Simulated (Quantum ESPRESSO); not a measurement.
# TiB2 (P6/mmm): functionals and potentials for phonons, part 3 of 4

How much do the vibrations of TiB2 (P6/mmm) move from one level of theory to another?

Quantum ESPRESSO 7.5; DFT LDA, scalar-relativistic, plane waves, PseudoDojo norm-conserving pseudopotentials.

So far. Step 6 (Zone-centre analysis): The rule moves no optical mode by more than 0.1 cm⁻¹. Step 9 (Linear response at Γ, PBE, PseudoDojo NC): The acoustic modes at Γ come out as far as 1.7 cm⁻¹ from zero, where they should vanish, a small numerical error.

### Step 10. Modes with the sum rule, PBE, PseudoDojo NC

Level of this step: DFT PBE, scalar-relativistic, plane waves, PseudoDojo norm-conserving pseudopotentials (Quantum ESPRESSO).

File dynmat.in:

```
 &input
    fildyn='g.dyn',
    asr='crystal',
    fileig='dynmat.eig',
 /
```

The run is started by

```console
$ dynmat.x -in dynmat.in > dynmat.out
```

Output:

```text
[banners, grids, parts of the stress and lines that vanish by symmetry left out]
[banner, memory and clock lines left out]
Program DYNMAT v.7.5

     Reading Dynamical Matrix from file g.dyn
     ...Force constants read
     ...epsilon and Z* not read (not found on file)
     Acoustic Sum Rule: || Z*(ASR) - Z*(orig)|| =    0.000000E+00
     Acoustic Sum Rule: ||dyn(ASR) - dyn(orig)||=    1.711004E-05
     A direction for q was not specified:TO-LO splitting will be absent

     Polarizability (A^3 units)
     multiply by 1.000000 for Clausius-Mossotti correction
         0.000000    0.000000    0.000000
         0.000000    0.000000    0.000000
         0.000000    0.000000    0.000000

     IR activities are in (D/A)^2/amu units

# mode   [cm-1]    [THz]      IR
    1     -0.00   -0.0000    0.0000
    2      0.00    0.0000    0.0000
[...]
8    887.39   26.6033    0.0000
    9    887.39   26.6033    0.0000

[end of the log left out, with the tail of the file of modes that dynmat.x writes under the same name]
```

Run time: 0.47 s. Hardware: 1 thread of Arm Neoverse V2, shared host.

Unit eigenvectors of the mass-weighted matrix after the sum rule; no LO-TO term. Modes at Γ, with each element's share of the kinetic energy:

| mode | frequency (cm⁻¹) | Ti % | B % |
| --- | --- | --- | --- |
| 1 | 0.0 | 69 | 31 |
| 2 | 0.0 | 69 | 31 |
| 3 | 0.0 | 69 | 31 |
| 4 | 511.1 | 31 | 69 |
| 5 | 511.1 | 31 | 69 |
| 6 | 513.0 | 31 | 69 |
| 7 | 553.1 | 0 | 100 |
| 8 | 887.4 | 0 | 100 |
| 9 | 887.4 | 0 | 100 |

With PBE and PseudoDojo NC the highest optical mode lies at 887 cm⁻¹, -3.6 % from the first level, in a cell 4.6 % larger.

### Step 11. Check by a frozen phonon, PBE, PseudoDojo NC

The atoms are moved along one mode, by 0.015 Å at most in any Cartesian component, and the restoring forces give its frequency without the response code: a check of the response kernel of this functional.

File frozen.in:

```
 &control
    calculation='scf',
    prefix='x',
    outdir='./tmp',
    pseudo_dir='./pseudo',
    tprnfor=.true.,
 /
 &system
    ibrav=0,
    nat=3,
    ntyp=2,
    ecutwfc=84.0,
    occupations='smearing',
    smearing='mv',
    degauss=0.02,
 /
 &electrons
    conv_thr=1.0d-11,
    mixing_beta=0.7,
    electron_maxstep=100,
 /
ATOMIC_SPECIES
 Ti     47.8670  Ti.upf
 B      10.8100  B.upf
CELL_PARAMETERS angstrom
     3.031319243    0.000000000    0.000000000
    -1.515659621    2.625199472    0.000000000
     0.000000000    0.000000000    3.224582893
ATOMIC_POSITIONS crystal
 Ti     0.000000000   0.000000000   0.000000000
 B      0.337129069   0.672380518   0.500000000
 B      0.662870931   0.327619482   0.500000000
K_POINTS automatic
 15 15 12 0 0 0
```

The run is started by

```console
$ OMP_NUM_THREADS=1 mpirun -n 8 pw.x -nk 8 -in frozen.in > frozen.out
```

Output:

```text
[banner, memory and clock lines left out]
Program PWSCF v.7.5

     Message from routine setup:
     using ibrav=0 with symmetry is DISCOURAGED, use correct ibrav instead

     G-vector sticks info

     bravais-lattice index     =            0
     lattice parameter (alat)  =       5.7284  a.u.
     unit-cell volume          =     173.1666 (a.u.)^3
     number of atoms/cell      =            3
     number of atomic types    =            2
     number of electrons       =        18.00
     number of Kohn-Sham states=           13
     kinetic-energy cutoff     =      84.0000  Ry
     charge density cutoff     =     336.0000  Ry
     scf convergence threshold =      1.0E-11
     mixing beta               =       0.7000
     number of iterations used =            8  plain     mixing
     Exchange-correlation= PBE
                           (   1   4   3   4   0   0   0)

     celldm(1)=   5.728363  celldm(2)=   0.000000  celldm(3)=   0.000000
     celldm(4)=   0.000000  celldm(5)=   0.000000  celldm(6)=   0.000000

     crystal axes: (cart. coord. in units of alat)
               a(1) = (   1.000000   0.000000   0.000000 )
               a(2) = (  -0.500000   0.866025   0.000000 )
               a(3) = (   0.000000   0.000000   1.063756 )

     reciprocal axes: (cart. coord. in units 2 pi/alat)
               b(1) = (  1.000000  0.577350 -0.000000 )
               b(2) = (  0.000000  1.154701  0.000000 )
               b(3) = (  0.000000 -0.000000  0.940066 )

     PseudoPot. # 1 for Ti read from file:
     ./pseudo/Ti.upf
     Pseudo is Norm-conserving + core correction, Zval = 12.0
     Using radial grid of 1586 points,  6 beta functions with:
                l(1) =   0
                l(2) =   0
                l(3) =   1
                l(4) =   1
                l(5) =   2
                l(6) =   2

     PseudoPot. # 2 for B  read from file:
     ./pseudo/B.upf
     Pseudo is Norm-conserving + core correction, Zval =  3.0
     Using radial grid of 1534 points,  4 beta functions with:
                l(1) =   0
                l(2) =   0
                l(3) =   1
                l(4) =   1

     atomic species   valence    mass     pseudopotential
     Ti               12.00    47.86700     Ti( 1.00)
     B                 3.00    10.81000     B ( 1.00)

      4 Sym. Ops., with inversion, found

   Cartesian axes

     site n.     atom                  positions (alat units)
         1        Ti     tau(   1) = (   0.0000000   0.0000000   0.0000000  )
         2        B      tau(   2) = (   0.0009388   0.5822986   0.5318778  )
         3        B      tau(   3) = (   0.4990612   0.2837268   0.5318778  )

     number of k points=   791  Marzari-Vanderbilt smearing, width (Ry)=  0.0200

     Number of k-points >= 100: set verbosity='high' to print them.

     Dense  grid:    17999 G-vectors     FFT dimensions: (  36,  36,  36)

     Initial potential from superposition of free atoms

     starting charge      17.9979, renormalised to      18.0000
     Starting wfcs are   18 randomized atomic wfcs

     per-process dynamical memory:    62.6 Mb

     Self-consistent Calculation

     iteration #  1     ecut=    84.00 Ry     beta= 0.70
     Davidson diagonalization with overlap
     ethr =  1.00E-02,  avg # of iterations =  2.0

     total energy              =    -130.48317675 Ry
     estimated scf accuracy    <       0.43919496 Ry

     iteration #  2     ecut=    84.00 Ry     beta= 0.70
     Davidson diagonalization with overlap
     ethr =  2.44E-03,  avg # of iterations =  4.7

     total energy              =    -130.38846471 Ry
     estimated scf accuracy    <       1.51243279 Ry

     iteration #  3     ecut=    84.00 Ry     beta= 0.70
     Davidson diagonalization with overlap
     ethr =  2.44E-03,  avg # of iterations =  3.1

     total energy              =    -130.70729293 Ry
     estimated scf accuracy    <       0.01762448 Ry

     iteration #  4     ecut=    84.00 Ry     beta= 0.70
     Davidson diagonalization with overlap
     ethr =  9.79E-05,  avg # of iterations =  3.4

     total energy              =    -130.70764151 Ry
     estimated scf accuracy    <       0.00568164 Ry

     iteration #  5     ecut=    84.00 Ry     beta= 0.70
     Davidson diagonalization with overlap
     ethr =  3.16E-05,  avg # of iterations =  2.3

     total energy              =    -130.70868123 Ry
     estimated scf accuracy    <       0.00002713 Ry

     iteration #  6     ecut=    84.00 Ry     beta= 0.70
     Davidson diagonalization with overlap
     ethr =  1.51E-07,  avg # of iterations =  6.6

     total energy              =    -130.70873261 Ry
     estimated scf accuracy    <       0.00014299 Ry

     iteration #  7     ecut=    84.00 Ry     beta= 0.70
     Davidson diagonalization with overlap
     ethr =  1.51E-07,  avg # of iterations =  4.1

     total energy              =    -130.70875390 Ry
     estimated scf accuracy    <       0.00000093 Ry

     iteration #  8     ecut=    84.00 Ry     beta= 0.70
     Davidson diagonalization with overlap
     ethr =  5.19E-09,  avg # of iterations =  4.4

     total energy              =    -130.70875430 Ry
     estimated scf accuracy    <       0.00000070 Ry

     iteration #  9     ecut=    84.00 Ry     beta= 0.70
     Davidson diagonalization with overlap
     ethr =  3.90E-09,  avg # of iterations =  2.2

     total energy              =    -130.70875441 Ry
     estimated scf accuracy    <          3.8E-09 Ry

     iteration # 10     ecut=    84.00 Ry     beta= 0.70
     Davidson diagonalization with overlap
     ethr =  2.09E-11,  avg # of iterations =  6.1

     total energy              =    -130.70875442 Ry
     estimated scf accuracy    <          7.3E-09 Ry

     iteration # 11     ecut=    84.00 Ry     beta= 0.70
     Davidson diagonalization with overlap
     ethr =  2.09E-11,  avg # of iterations =  2.3

     total energy              =    -130.70875442 Ry
     estimated scf accuracy    <          4.9E-10 Ry

     iteration # 12     ecut=    84.00 Ry     beta= 0.70
     Davidson diagonalization with overlap
     ethr =  2.74E-12,  avg # of iterations =  4.7

     End of self-consistent calculation

     Number of k-points >= 100: set verbosity='high' to print the bands.

     the Fermi energy is    15.1980 ev

!    total energy              =    -130.70875442 Ry
     estimated scf accuracy    <          6.9E-12 Ry
     smearing contrib. (-TS)   =      -0.00006324 Ry
     internal energy E=F+TS    =    -130.70869118 Ry

     The total energy is F=E-TS. E is the sum of the following terms:
     one-electron contribution =     -29.73635455 Ry
     hartree contribution      =      24.21972627 Ry
     xc contribution           =     -22.58452325 Ry
     ewald contribution        =    -102.60753966 Ry

     convergence has been achieved in  12 iterations

     Forces acting on atoms (cartesian axes, Ry/au):

     atom    1 type  1   force =     0.00000000    0.00000000    0.00000000
     atom    2 type  2   force =    -0.00317848   -0.01902820    0.00000000
     atom    3 type  2   force =     0.00317848    0.01902820    0.00000000

     Total force =     0.027283     Total SCF correction =     0.000000

     XML data file, charge density, pseudopotentials, collected wavefunctions
```

Run time: 46 s. Hardware: 8 MPI ranks; 6.1 min of CPU time.

Numbers from this step:

- frequency from the forces: 903.9 cm⁻¹
- frequency from linear response: 887.4 cm⁻¹

The forces give 903.9 cm⁻¹ against 887.4 cm⁻¹ from linear response after the sum rule.

### Step 12. A frozen mode, PBE, PseudoDojo NC

The atoms are moved along one mode, by 0.015 Å at most in any Cartesian component, and the restoring forces give its frequency without the response code: a check of the response kernel of this functional.

Changes to frozen.in since step 11:

```diff
@@ -29,5 +29,5 @@
 ATOMIC_POSITIONS crystal
- Ti     0.000000000   0.000000000   0.000000000
- B      0.337129069   0.672380518   0.500000000
- B      0.662870931   0.327619482   0.500000000
+ Ti    -0.001107154   0.002255714   0.000000000
+ B      0.335784854   0.661673027   0.500000000
+ B      0.669118187   0.328339693   0.500000000
 K_POINTS automatic
```

Output:

```text
[banners, grids, parts of the stress and lines that vanish by symmetry left out]
[banner, memory and clock lines left out]
Program PWSCF v.7.5

[...]
kinetic-energy cutoff     =      84.0000  Ry
     charge density cutoff     =     336.0000  Ry
     scf convergence threshold =      1.0E-11
[...]
Exchange-correlation= PBE
                           (   1   4   3   4   0   0   0)
[...]
2 Sym. Ops. (no inversion) found
[...]
number of k points=   791  Marzari-Vanderbilt smearing, width (Ry)=  0.0200
[...]
End of self-consistent calculation
[...]
the Fermi energy is    15.2012 ev
!    total energy              =    -130.70886461 Ry
[...]
convergence has been achieved in  13 iterations
[...]
atom    1 type  1   force =     0.01210228   -0.01057716    0.00000000
     atom    2 type  2   force =    -0.00589381    0.00526740    0.00000000
     atom    3 type  2   force =    -0.00620847    0.00530976    0.00000000
     Total force =     0.019687     Total SCF correction =     0.000001

     XML data file, charge density, pseudopotentials, collected wavefunctions
```

It took 48 s on 8 MPI ranks.

Read from the output:

```
frequency from the forces      : 510.8 cm⁻¹
frequency from linear response : 511.1 cm⁻¹
```

The forces give 510.8 cm⁻¹ against 511.1 cm⁻¹ from linear response after the sum rule.

### Step 13. Relaxing the cell and atoms, PBEsol, PseudoDojo NC

The potential files change with the level, under the same file names as before.

This step: DFT PBEsol, scalar-relativistic, plane waves, PseudoDojo norm-conserving pseudopotentials (Quantum ESPRESSO 7.5).

File relax.in:

```
 &control
    calculation='vc-relax',
    prefix='x',
    outdir='./tmp',
    pseudo_dir='./pseudo',
    tprnfor=.true.,
    tstress=.true.,
    forc_conv_thr=2.0d-05,
    etot_conv_thr=1.0d-07,
    nstep=40,
 /
 &system
    ibrav=0,
    nat=3,
    ntyp=2,
    ecutwfc=101,
    occupations='smearing',
    smearing='mv',
    degauss=0.02,
 /
 &electrons
    conv_thr=1.0d-11,
    mixing_beta=0.7,
    electron_maxstep=100,
 /
 &ions
 /
 &cell
    press_conv_thr=0.2,
 /
ATOMIC_SPECIES
 Ti     47.8670  Ti.upf
 B      10.8100  B.upf
CELL_PARAMETERS angstrom
     2.993974625    0.000000000    0.000000000
    -1.496987312    2.592858084    0.000000000
     0.000000000    0.000000000    3.160757846
ATOMIC_POSITIONS crystal
 Ti     0.000000000   0.000000000   0.000000000
 B      0.333333333   0.666666667   0.500000000
 B      0.666666667   0.333333333   0.500000000
K_POINTS automatic
 15 15 12 0 0 0
```

The run is started by

```console
$ OMP_NUM_THREADS=1 mpirun -n 8 pw.x -nk 8 -in relax.in > relax.out
```

Output:

```text
[banners, grids, parts of the stress and lines that vanish by symmetry left out]
[banner, memory and clock lines left out]
Program PWSCF v.7.5

[...]
kinetic-energy cutoff     =     101.0000  Ry
     charge density cutoff     =     404.0000  Ry
     scf convergence threshold =      1.0E-11
[...]
energy convergence thresh.=      1.0E-07
     force convergence thresh. =      2.0E-05
     press convergence thresh. =      2.0E-01
     Exchange-correlation= PBESOL
                           (   1   4  10   8   0   0   0)
[...]
24 Sym. Ops., with inversion, found
[...]
number of k points=   189  Marzari-Vanderbilt smearing, width (Ry)=  0.0200
[...]
End of self-consistent calculation
[...]
the Fermi energy is    15.8479 ev
!    total energy              =    -130.59612140 Ry
[...]
scf convergence threshold =      1.0E-13
[...]
press convergence thresh. =      2.0E-01
     Exchange-correlation= PBESOL
                           (   1   4  10   8   0   0   0)
[...]
24 Sym. Ops., with inversion, found
[...]
number of k points=   189  Marzari-Vanderbilt smearing, width (Ry)=  0.0200
[...]
End of self-consistent calculation
[...]
the Fermi energy is    15.4364 ev
!    total energy              =    -130.59708655 Ry
[...]
convergence has been achieved in  15 iterations
[...]
atom    1 type  1   force =    -0.00000000    0.00000000   -0.00000000
     atom    2 type  2   force =     0.00000000   -0.00000000   -0.00000000
     atom    3 type  2   force =    -0.00000000    0.00000000    0.00000000
     Total force =     0.000000     Total SCF correction =     0.000000
[...]
total   stress  (Ry/bohr**3)                   (kbar)     P=        0.03
[...]
XML data file, charge density, pseudopotentials, collected wavefunctions
```

The job ended after 74 s (8 MPI ranks).

Relaxation path:

| step | energy less that of the first step (eV) | largest force (eV/Å) | pressure (GPa) | volume (Å³) |
| --- | --- | --- | --- | --- |
| 1 | 0.0000 | 0.0000 | 6.95 | 24.54 |
| 2 | -0.0105 | 0.0000 | -2.84 | 25.42 |
| 3 | -0.0131 | 0.0000 | -0.09 | 25.16 |
| 4 | -0.0131 | 0.0000 | 0.01 | 25.15 |
| 5 | -0.0131 | 0.0000 | 0.00 | 25.15 |
| 6 | -0.0131 | 0.0000 | 0.00 | 25.15 |

| conventional cell, symmetrised | before | after | change |
| --- | --- | --- | --- |
| a (Å) | 2.994 | 3.019 | +0.8 % |
| b (Å) | 2.994 | 3.019 | +0.8 % |
| c (Å) | 3.161 | 3.186 | +0.8 % |
| volume (Å³/atom) | 8.18 | 8.38 | +2.5 % |

The relaxed structure:

```xyz
3
Lattice="3.0191 0.0000 0.0000 -1.5096 2.6147 0.0000 0.0000 0.0000 3.1860" Properties=species:S:1:pos:R:3 pbc="T T T"
Ti    0.0000    0.0000    0.0000
B     0.0000    1.7431    1.5930
B     1.5096    0.8716    1.5930
```

Numbers from this step:

```yaml
volume_per_atom: 8.383 Å³
pressure: 0.003667 GPa
```

The volume changes by +2.5 % from the cell with which this run began.

### Step 14. Ground state, PBEsol, PseudoDojo NC

File scf.in:

```
 &control
    calculation='scf',
    prefix='x',
    outdir='./tmp',
    pseudo_dir='./pseudo',
    tprnfor=.true.,
    tstress=.true.,
 /
 &system
    ibrav=0,
    nat=3,
    ntyp=2,
    ecutwfc=84.0,
    occupations='smearing',
    smearing='mv',
    degauss=0.02,
 /
 &electrons
    conv_thr=1.0d-12,
    mixing_beta=0.7,
    electron_maxstep=100,
 /
ATOMIC_SPECIES
 Ti     47.8670  Ti.upf
 B      10.8100  B.upf
CELL_PARAMETERS angstrom
     3.019138984    0.000000000    0.000000000
    -1.509569492    2.614651058    0.000000000
     0.000000000    0.000000000    3.186022398
ATOMIC_POSITIONS crystal
 Ti     0.000000000   0.000000000   0.000000000
 B      0.333333333   0.666666667   0.500000000
 B      0.666666667   0.333333333   0.500000000
K_POINTS automatic
 15 15 12 0 0 0
```

The run is started by

```console
$ OMP_NUM_THREADS=1 mpirun -n 8 pw.x -nk 8 -in scf.in > scf.out
```

Output:

```text
[banners, grids, parts of the stress and lines that vanish by symmetry left out]
[banner, memory and clock lines left out]
Program PWSCF v.7.5

[...]
kinetic-energy cutoff     =      84.0000  Ry
     charge density cutoff     =     336.0000  Ry
     scf convergence threshold =      1.0E-12
[...]
Exchange-correlation= PBESOL
                           (   1   4  10   8   0   0   0)
[...]
24 Sym. Ops., with inversion, found
[...]
number of k points=   189  Marzari-Vanderbilt smearing, width (Ry)=  0.0200
[...]
End of self-consistent calculation
[...]
the Fermi energy is    15.4364 ev
!    total energy              =    -130.59705616 Ry
[...]
convergence has been achieved in  15 iterations
[...]
atom    1 type  1   force =     0.00000000   -0.00000000    0.00000000
     atom    2 type  2   force =     0.00000000    0.00000000    0.00000000
     atom    3 type  2   force =     0.00000000    0.00000000   -0.00000000
     Total force =     0.000000     Total SCF correction =     0.000000
[...]
total   stress  (Ry/bohr**3)                   (kbar)     P=        0.02
[...]
XML data file, charge density, pseudopotentials, collected wavefunctions
```

Elapsed: 14 s, on 8 MPI ranks.

This step gave:

- pressure: 0.001667 GPa

### Step 15. Zone-centre response, PBEsol, PseudoDojo NC

It starts from a fresh copy of the ground state of step 14.

File ph.in:

```
phonons
 &inputph
    prefix='x',
    outdir='./tmp',
    fildyn='g.dyn',
    tr2_ph=1.0d-18,
    alpha_mix(1)=0.4,
    nmix_ph=8,
 /
0.000000000000 0.000000000000 0.000000000000
```

The run is started by

```console
$ OMP_NUM_THREADS=1 mpirun -n 8 ph.x -nk 8 -in ph.in > ph.out
```

Output:

```text
[banners, grids, parts of the stress and lines that vanish by symmetry left out]
[banner, memory and clock lines left out]
Program PHONON v.7.5

[...]
Exchange-correlation= PBESOL
                           (   1   4  10   8   0   0   0)
[...]
kinetic-energy cut-off    =      84.0000  Ry
     charge density cut-off    =     336.0000  Ry
     convergence threshold     =      1.0E-18
[...]
Exchange-correlation= PBESOL
                           (   1   4  10   8   0   0   0)
[...]
q = (   0.0000000   0.0000000   0.0000000 )
     25 Sym.Ops. (with q -> -q+G )
     G cutoff =  277.0406  (  17663 G-vectors)     FFT grid: ( 36, 36, 36)
     number of k points=   189  Marzari-Vanderbilt smearing, width (Ry)=  0.0200
[...]
Mode symmetry, D_6h(6/mmm) point group:
[...]
Representation #   1 mode #   1
[...]
End of self-consistent calculation
     Convergence has been achieved
     Representation #   2 modes #   2   3
[...]
Convergence has been achieved
     Representation #   6 modes #   8   9
[...]
End of self-consistent calculation
     Convergence has been achieved
[...]
q = (    0.000000000   0.000000000   0.000000000 )
[...]
freq (    1) =      -0.364042 [THz] =     -12.143121 [cm-1]
     freq (    2) =      -0.361044 [THz] =     -12.043140 [cm-1]
     freq (    3) =      -0.361044 [THz] =     -12.043140 [cm-1]
     freq (    4) =      15.790042 [THz] =     526.699112 [cm-1]
     freq (    5) =      15.790042 [THz] =     526.699113 [cm-1]
     freq (    6) =      15.878205 [THz] =     529.639910 [cm-1]
     freq (    7) =      16.779871 [THz] =     559.716250 [cm-1]
     freq (    8) =      27.279483 [THz] =     909.945622 [cm-1]
     freq (    9) =      27.279483 [THz] =     909.945622 [cm-1]
[...]
Mode symmetry, D_6h(6/mmm) point group:
     freq (   1-   1) =        -12.1  [cm-1]   --> A_2u            I
     freq (   2-   3) =        -12.0  [cm-1]   --> E_1u            I
     freq (   4-   5) =        526.7  [cm-1]   --> E_1u            I
     freq (   6-   6) =        529.6  [cm-1]   --> A_2u            I
     freq (   7-   7) =        559.7  [cm-1]   --> B_1g
     freq (   8-   9) =        909.9  [cm-1]   --> E_2g            R
```

It took 3.2 min on 8 MPI ranks; 25 min of CPU time.

Read from the output:

```
largest acoustic frequency at the zone centre before the sum rule : -12.14 cm⁻¹
highest optical zone-centre mode (no LO-TO term)                  : 910.0 cm⁻¹
lowest optical zone-centre mode                                   : 526.7 cm⁻¹
```

The acoustic modes at Γ come out as far as 12.1 cm⁻¹ from zero, where they should vanish, a sizeable error of basis and grid or of the response kernel of this functional.

(Part 3 of 4 ends here.)

[Host names and launcher messages were left out of these logs when they were recorded.]

[Logs are printed without paths, hosts, clocks, repeated set-up lines and the standing remarks that a program may print on its own settings, such as how far it seeks lower states.]

[Hosts, paths, dates, database ids (printed as entryN), source tags and the programs' standing remarks are cut or masked in the printed files.]
